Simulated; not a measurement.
# GaN: what the settings do to the optical spectrum

How far do the settings move the optical read-outs of GaN? The cell comes from an older database entry, whose edges can differ from later determinations, mostly by under a per cent.

Method: DFT, PBE, plane-wave PAW, default files, scalar-relativistic, independent-particle optical response without local fields.

The database entry behind the starting cell differs from later determinations by our own check (about 0.3 % short, ideal inner coordinate), so it need not match the best structure at ambient conditions.

In doubt: masses and optical values from hybrid runs of this build are listed as unsure, which bears on optical spectra.

## Step 1: The starting structure

It takes space group P6_3mc (No. 186, hexagonal). Conventional cell: a = 3.180 Å, b = 3.180 Å, c = 5.166 Å, α = 90.00°, β = 90.00°, γ = 120.00°. Nearest to Ga lie 4 N at 1.94 to 1.95 Å. Nearest to N lie 4 Ga at 1.94 to 1.95 Å. Farther neighbours and most contacts between anions are not listed.

## Step 2: Spectrum

With the density converged, the vertical transitions are summed over the zone.

Contents of input.yaml:

```yaml
crystal:
  lattice:
    - [3.18, 0.0, 0.0]
    - [-1.59, 2.753960784, 0.0]
    - [0.0, 0.0, 5.166]
  atoms:
    - { symbol: Ga, position: [0.6666666667, 0.3333333333, 0.5] }
    - { symbol: Ga, position: [0.3333333333, 0.6666666667, 0.0] }
    - { symbol: "N", position: [0.6666666667, 0.3333333333, 0.875] }
    - { symbol: "N", position: [0.3333333333, 0.6666666667, 0.375] }
kpoints:
  mp_grid: { grid: [8, 8, 5] }
scf:
  occupations: { method: fixed }
hamiltonian:
  xc: pbe
  pseudopotentials: { kind: paw }
output:
  optics:
    e_range: [0, 20]
    de: 0.05
    sigma: 0.1
    nscf_kmesh: { grid: [12, 12, 6] }
    bands: { spectra_wanted_up_to: 20 }
```

Launch:

```bash
$ dft run input.yaml --threads 4 --pin off --max-ram 8192MiB --backend cpu --events-out ev --progress --plain --runs-dir out
```

Numbers of over 12 decimals in the logs are rounded to 6 here.

The log of the run:

```text
[...]
Crystal: 4 atoms, lattice volume = 45.242 Å³
Basis set: ecut = 420 eV, 881 PW (Γ)
Bands: 22, of which v1, the nominal top of the filled ones, is band 18 counted from 1 (17 counted from 0)
[...]
Space group: P63mc (ITA 186), of the structure as read, at distance tolerance 3.6e-5 Å
k-points: 30 of 320 (time reversal used)
[...]
preconditioner: auto → Resta (q_TF=auto, 2.626 Å⁻¹)  ε∞=5.0  [insulator: Δε(μ)=1.958 eV  Ē_g=16.647 eV  n_scr=22 (ndim 8)  ℏωp=33.1 eV  f_vac=0.008  ε∞_Penn≈5.0]
[...]
SCF 1 converged in 9 iterations: F = -8335.795994 eV  dr2 = 2.37e-12
[...]
SCF converged after 9 iterations
Free energy (F): -8335.795994 eV
[...]
Fermi energy:    9.852163 eV
[...]
(head of the table of spectra)
# eps_inf(xx yy zz) = 5.879899 5.879899 5.997069
# eps_inf_bands = all
# eps_inf_summed_bands(xx yy zz) = 5.784426 5.784426 5.902022
# eps_inf_completed(xx yy zz) = 5.879899 5.879899 5.997069
# k_sum = mesh_cells
# eps2_relative_error = 0.0004
# eps_inf_relative_error = 0.0037
# f_sum_n_eff(xx yy zz) = 16.004837 16.004837 16.025421 of n_electrons = 36.000000
# f_sum_n_eff_momentum_only(xx yy zz) = 14.750903 14.750903 14.722631
# n_bands = 44
# n_bands_set_by = photon_energy
# valid_up_to_ev = 32.259550
# evaluated_top_ev = 52.100000
# all_electron_strengths = true
# band_completion = completed
# lanczos_steps = 7
# wanted_up_to_ev = 20.000000
# change_inside_cells = 0.0006 (estimated)
```

Elapsed: 35 s, on 4 threads of Arm Neoverse V2, shared host; peak memory 0.97 GiB; 2.3 min of CPU time.

Numbers from this step:

- electronic dielectric constant ε∞, mean over x, y and z (by symmetry where fewer were run): 5.919
- absorption onset, first axis (α over 10⁴ cm⁻¹, or the direct gap if that lies higher): 1.985 eV
- main peak of Im epsilon, first axis: 7.874 eV
- photocurrent from vertical transitions in a film 500 nm thick on a perfect mirror (two passes), AM1.5G, no front reflection, all carriers collected: 14.52 mA/cm²
- least direct gap on the mesh: 1.964 eV
- bands summed: 44
- spectra valid up to: 32.26 eV
- program's estimate of the k-sum error in Im epsilon: 0.04 %
- electrons in the f-sum: 16.00

The Im ε has structure finer than the step of the table below, so its rows give means over 0.5 eV, whole bins alone (the curve runs from 0 to 20 eV). Peaks (eV: height): E ∥ x or y 6.60: 8.33, 7.85: 9.03, 9.05: 7.44, 11.00: 7.56; E ∥ z 5.85: 9.70, 7.85: 8.80, 9.75: 6.80, 10.75: 11.1, 11.50: 9.20.

Table of Im ε by photon energy; means over each step:

```
photon energy (eV)  E ∥ x or y  E ∥ z
               1.5      1.6e-5      0
               2.0       0.358  0.278
               2.5        1.07   1.10
               3.0        1.28   1.40
               3.5        1.40   1.57
               4.0        1.52   1.73
               4.5        1.71   1.95
               5.0        2.20   2.33
               5.5        4.81   4.22
               6.0        6.02   9.14
               6.5        7.35   7.81
               7.0        6.63   7.11
               7.5        6.59   7.11
               8.0        8.60   7.43
               8.5        5.65   4.05
               9.0        6.71   3.85
               9.5        6.32   5.57
              10.0        4.97   4.77
              10.5        4.60   6.46
              11.0        6.97   8.57
              11.5        6.84   8.40
              12.0        5.08   4.40
              12.5        3.38   2.57
              13.0        2.26   1.93
              13.5        1.97   1.76
              14.0        1.86   1.65
              14.5        1.52   1.60
              15.0        1.21   1.58
              15.5        1.04   1.21
              16.0       0.840  0.937
              16.5       0.750  0.721
              17.0       0.907  0.680
              17.5       0.701  0.565
              18.0       0.714  0.657
              18.5       0.686  0.630
              19.0       0.638  0.595
              19.5       0.548  0.581
```

## Step 3: Base functional on a coarse mesh, 8×8×5

To tell the functional's effect from that of the sum over k, the base functional is repeated as a sum at the points of a coarse mesh.

input.yaml, the sections that differ from step 2:

```yaml
kpoints:
  mp_grid: { grid: [6, 6, 3] }
scf:
  occupations: { method: fixed }
  n_extra_bands: 16
output:
  optics:
    e_range: [0, 15]
    de: 0.05
    sigma: 0.2
    nscf_kmesh: { grid: [8, 8, 5] }
    kdotp_interpolation: "off"
    bands: scf
# crystal, hamiltonian: as in step 2
```

The log of the run:

```text
[...]
Crystal: 4 atoms, lattice volume = 45.242 Å³
Basis set: ecut = 420 eV, 881 PW (Γ)
Bands: 34, of which v1, the nominal top of the filled ones, is band 18 counted from 1 (17 counted from 0)
[...]
k-points: 14 of 108 (time reversal used)
[...]
SCF 1 converged in 8 iterations: F = -8335.788828 eV  dr2 = 6.10e-12
[...]
SCF converged after 8 iterations
Free energy (F): -8335.788828 eV
[...]
Fermi energy:    9.855840 eV
[...]
(head of the table of spectra)
# eps_inf(xx yy zz) = 5.868050 5.868050 5.951834
# eps_inf_bands = summed_by_request
# eps_inf_summed_bands(xx yy zz) = 5.868050 5.868050 5.951834
# k_sum = mesh_points (output.optics.kdotp_interpolation: off)
# eps_inf_relative_error = 0.0430
# f_sum_n_eff(xx yy zz) = 13.818293 13.818293 13.803472 of n_electrons = 36.000000
# f_sum_n_eff_momentum_only(xx yy zz) = 13.445375 13.445375 13.380307
# n_bands = 34
# valid_up_to_ev = 21.242461
# evaluated_top_ev = 41.350000
# all_electron_strengths = true
```

Run time: 1.9 s. Hardware: 4 threads; peak memory 0.31 GiB.

Read-outs, printed or worked out from the files:

* electronic dielectric constant ε∞, mean over x, y and z (by symmetry where fewer were run): 5.896
* least direct gap on the mesh: 1.963 eV
* bands summed: 34
* spectra valid up to: 21.24 eV
* electrons in the f-sum: 13.82

The sum runs over mesh points 0.29 Å⁻¹ apart with no interpolation, so peaks are partly noise of the mesh and static values carry its error.

The runs together, line E ∥ x or y. Table of Im ε, E ∥ x or y by photon energy; read off at these points:

```
photon energy (eV)  base run  base functional on a coarse mesh, 8×8×5
              1.00         0                                        0
              1.50         0                                   0.0101
              2.00     0.308                                     2.07
              2.50      1.08                                   0.0121
              3.00      1.29                                     2.58
              3.50      1.40                                    0.354
              4.00      1.52                                     1.71
              4.50      1.70                                    0.846
              5.00      2.15                                     4.79
              5.50      4.61                                     3.53
              5.70      6.64                                     4.27
              6.00      6.00                                     5.17
              6.50      7.93                                     10.1
              6.60      8.33                                     9.22
              7.00      6.45                                     7.16
              7.50      6.27                                     4.14
              7.85      9.03                                     11.2
              8.00      8.70                                     11.4
              8.50      5.30                                     3.48
              9.00      7.38                                     7.05
              9.50      6.24                                     7.17
             10.00      4.92                                     5.74
             10.50      4.26                                     3.34
             11.00      7.56                                     7.47
             11.50      6.78                                     7.09
             12.00      4.98                                     4.27
             12.50      3.43                                     3.80
             13.00      2.24                                     2.17
             13.50      1.96                                     2.47
             14.00      1.91                                     1.50
             14.50      1.53                                     1.38
             15.00      1.21                                     1.43
             15.50      1.05                                        -
             16.00     0.845                                        -
             16.50     0.733                                        -
             17.00     0.977                                        -
             17.50     0.687                                        -
             18.00     0.722                                        -
             18.50     0.681                                        -
             19.00     0.633                                        -
             19.50     0.544                                        -
             20.00     0.516                                        -
```

ε∞ goes from 5.92 to 5.90 and the least direct gap stays at 1.96 eV, in 5.4 % of the base run's time. The lines are 0.2 eV wide here and 0.1 eV there, which moves peaks by itself. This run lacks the estimate for the higher bands; the summed bands alone gave 5.82 in the other.

## Step 4: Hybrid HSE06

A hybrid functional mixes in exact exchange, which opens the gap towards quasiparticle values at a higher cost.

This step: DFT, HSE06, plane-wave PAW, default files, scalar-relativistic, independent-particle optical response without local fields.

input.yaml, as its differences from that of step 3:

```diff
@@ -16,3 +16,3 @@
 hamiltonian:
-  xc: pbe
+  xc: hse06
   pseudopotentials: { kind: paw }
@@ -23,4 +23,3 @@
     sigma: 0.2
-    nscf_kmesh: { grid: [8, 8, 5] }
-    kdotp_interpolation: "off"
+    nscf_kmesh: { grid: [9, 9, 5] }
     bands: scf
```

The log of the run:

```text
[...]
Crystal: 4 atoms, lattice volume = 45.242 Å³
Basis set: ecut = 420 eV, 881 PW (Γ)
Bands: 34, of which v1, the nominal top of the filled ones, is band 18 counted from 1 (17 counted from 0)
[...]
k-points: 14 of 108 (time reversal used)
[...]
SCF 4 converged in 4 iterations: F = -8336.814551 eV  dr2 = 4.81e-13
[...]
Free energy (F): -8336.814551 eV
[...]
Fermi energy:    9.020288 eV
[...]
(head of the table of spectra)
# eps_inf(xx yy zz) = 4.560286 4.560286 4.643607
# eps_inf_bands = summed_by_request
# eps_inf_summed_bands(xx yy zz) = 4.560286 4.560286 4.643607
# k_sum = mesh_points (a hybrid's exchange is known at the k-points alone)
# f_sum_n_eff(xx yy zz) = 15.399425 15.399425 15.358299 of n_electrons = 36.000000
# f_sum_n_eff_momentum_only(xx yy zz) = 11.775676 11.775676 11.723742
# n_bands = 34
# valid_up_to_ev = 17.603784
# evaluated_top_ev = 45.000000
# all_electron_strengths = true
```

It took 15 min on 4 threads; peak memory 1 GiB.

Numbers from this step:

| Property | Result |
| --- | --- |
| electronic dielectric constant ε∞, mean over x, y and z (by symmetry where fewer were run) | 4.588 |
| least direct gap on the mesh | 3.234 eV |
| spectra valid up to | 17.60 eV |
| electrons in the f-sum | 15.40 |

The sum runs over mesh points 0.25 Å⁻¹ apart with no interpolation, so peaks are partly noise of the mesh and static values carry its error.

The Im ε, E ∥ x or y has structure finer than the step of the table below, so its rows give means over 0.5 eV, whole bins alone (the curve runs from 0 to 15 eV). Peaks (eV: height): yardstick 3.05: 2.70, 5.10: 5.36, 6.50: 10.1, 7.10: 7.53, 7.95: 11.9, 9.25: 8.50, 10.95: 7.65; hybrid HSE06 4.20: 2.09, 5.00: 2.14, 7.35: 5.78, 8.00: 7.27, 9.35: 9.81, 10.65: 9.10, 13.10: 7.14.

The runs together, line E ∥ x or y. Im ε, E ∥ x or y against photon energy; means over each step:

```
photon energy (eV)  yardstick  hybrid HSE06
               1.0          0             0
               1.5      0.104             0
               2.0       1.38             0
               2.5      0.131        2.1e-4
               3.0       2.01         0.329
               3.5      0.977         0.276
               4.0       1.79         0.896
               4.5       1.09         0.685
               5.0       4.05          1.56
               5.5       3.76         0.788
               6.0       5.28          1.80
               6.5       8.45          2.00
               7.0       6.82          3.72
               7.5       5.56          5.08
               8.0       9.70          6.67
               8.5       3.90          6.29
               9.0       6.80          5.59
               9.5       7.52          7.73
              10.0       5.51          3.74
              10.5       3.92          6.96
              11.0       7.00          5.64
              11.5       6.75          5.15
              12.0       4.68          3.43
              12.5       3.78          5.91
              13.0       2.19          6.71
              13.5       2.18          5.31
              14.0       1.57          4.24
              14.5       1.49          2.72
```

Against “base functional on a coarse mesh, 8×8×5”: ε∞ goes from 5.90 to 4.59 and the least direct gap goes from 1.96 to 3.23 eV, at 467 times that run's time.

## Step 5: Functional r2SCAN

Against step 2, at the same geometry, the functional and the cutoff change.

One rung up from the GGA: a meta-GGA.

This step: DFT, r2SCAN, plane-wave PAW, default files, scalar-relativistic, independent-particle optical response without local fields.

input.yaml, as its differences from that of step 4:

```diff
@@ -11,8 +11,7 @@
 kpoints:
-  mp_grid: { grid: [6, 6, 3] }
+  mp_grid: { grid: [8, 8, 5] }
 scf:
   occupations: { method: fixed }
-  n_extra_bands: 16
 hamiltonian:
-  xc: hse06
+  xc: r2scan
   pseudopotentials: { kind: paw }
@@ -20,6 +19,6 @@
   optics:
-    e_range: [0, 15]
+    e_range: [0, 20]
     de: 0.05
-    sigma: 0.2
-    nscf_kmesh: { grid: [9, 9, 5] }
-    bands: scf
+    sigma: 0.1
+    nscf_kmesh: { grid: [12, 12, 6] }
+    bands: { spectra_wanted_up_to: 20 }
```

Total energies of two functionals don't compare. The cutoff isn't typed and follows the default for these files.

The log of the run:

```text
[...]
Crystal: 4 atoms, lattice volume = 45.242 Å³
Basis set: ecut = 500 eV, 1129 PW (Γ), exchange–correlation on 96×96×160 points (64 copies of the dense FFT grid, shifted against one another)
Bands: 22, of which v1, the nominal top of the filled ones, is band 18 counted from 1 (17 counted from 0)
[...]
k-points: 30 of 320 (time reversal used)
[...]
SCF 1 converged in 10 iterations: F = -8352.771521 eV  dr2 = 1.30e-12
[...]
SCF converged after 10 iterations
Free energy (F): -8352.771521 eV
[...]
Fermi energy:    9.575274 eV
[...]
(head of the table of spectra)
# eps_inf(xx yy zz) = 5.313868 5.313868 5.414649
# eps_inf_bands = all
# eps_inf_summed_bands(xx yy zz) = 5.221362 5.221362 5.322596
# eps_inf_completed(xx yy zz) = 5.313868 5.313868 5.414649
# k_sum = mesh_cells
# eps2_relative_error = 0.0003
# eps_inf_relative_error = 0.0038
# f_sum_n_eff(xx yy zz) = 16.666438 16.666438 16.692934 of n_electrons = 36.000000
# f_sum_n_eff_momentum_only(xx yy zz) = 14.066135 14.066135 14.042980
# n_bands = 44
# n_bands_set_by = photon_energy
# valid_up_to_ev = 33.612608
# evaluated_top_ev = 54.350000
# all_electron_strengths = true
# band_completion = completed
# lanczos_steps = 7
# wanted_up_to_ev = 20.000000
# change_inside_cells = 0.0005 (estimated)
```

Run time: 45 s. Hardware: 4 threads; peak memory 1.1 GiB; 3 min of CPU time.

Read-outs, printed or worked out from the files:

| Property | Result |
| --- | --- |
| electronic dielectric constant ε∞, mean over x, y and z (by symmetry where fewer were run) | 5.347 |
| absorption onset, first axis (α over 10⁴ cm⁻¹, or the direct gap if that lies higher) | 2.401 eV |
| main peak of Im epsilon, first axis | 8.440 eV |
| photocurrent from vertical transitions in a film 500 nm thick on a perfect mirror (two passes), AM1.5G, no front reflection, all carriers collected | 7.250 mA/cm² |
| least direct gap on the mesh | 2.383 eV |
| bands summed | 44 |
| spectra valid up to | 33.61 eV |
| program's estimate of the k-sum error in Im epsilon | 0.03 % |
| electrons in the f-sum | 16.67 |

The Im ε, E ∥ x or y has structure finer than the step of the table below, so its rows give means over 1 eV, whole bins alone (the curve runs from 0 to 20 eV). Peaks (eV: height): base run 6.6: 8.33, 7.8: 9.03, 9.1: 7.44, 11.0: 7.56; functional r2SCAN 7.2: 7.66, 8.4: 8.09, 9.7: 6.80, 11.7: 7.17.

The runs together, line E ∥ x or y. Im ε, E ∥ x or y against photon energy; means over each step:

```
photon energy (eV)  base run  functional r2SCAN
                 1         0                  0
                 2     0.425             0.0460
                 3      1.27              0.923
                 4      1.53               1.25
                 5      2.46               1.56
                 6      6.14               4.04
                 7      6.85               6.34
                 8      7.67               6.46
                 9      6.16               6.07
                10      5.10               6.10
                11      6.53               4.56
                12      5.14               6.54
                13      2.38               4.00
                14      1.81               2.09
                15      1.23               1.67
                16     0.854               1.14
                17     0.821              0.799
                18     0.702              0.791
                19     0.631              0.684
```

ε∞ goes from 5.92 to 5.35, the least direct gap goes from 1.96 to 2.38 eV, the onset goes from 1.98 to 2.40 eV and the main peak goes from 7.87 to 8.44 eV, at 1.3 times the base run's time.

(Part 1 of 2 ends here.)

[Logs are printed without paths, hosts, clocks, repeated set-up lines and the standing remarks that a program may print on its own settings, such as how far it seeks lower states.]

[Hosts, paths, dates, database ids (printed as entryN), source tags and the programs' standing remarks are cut or masked in the printed files.]
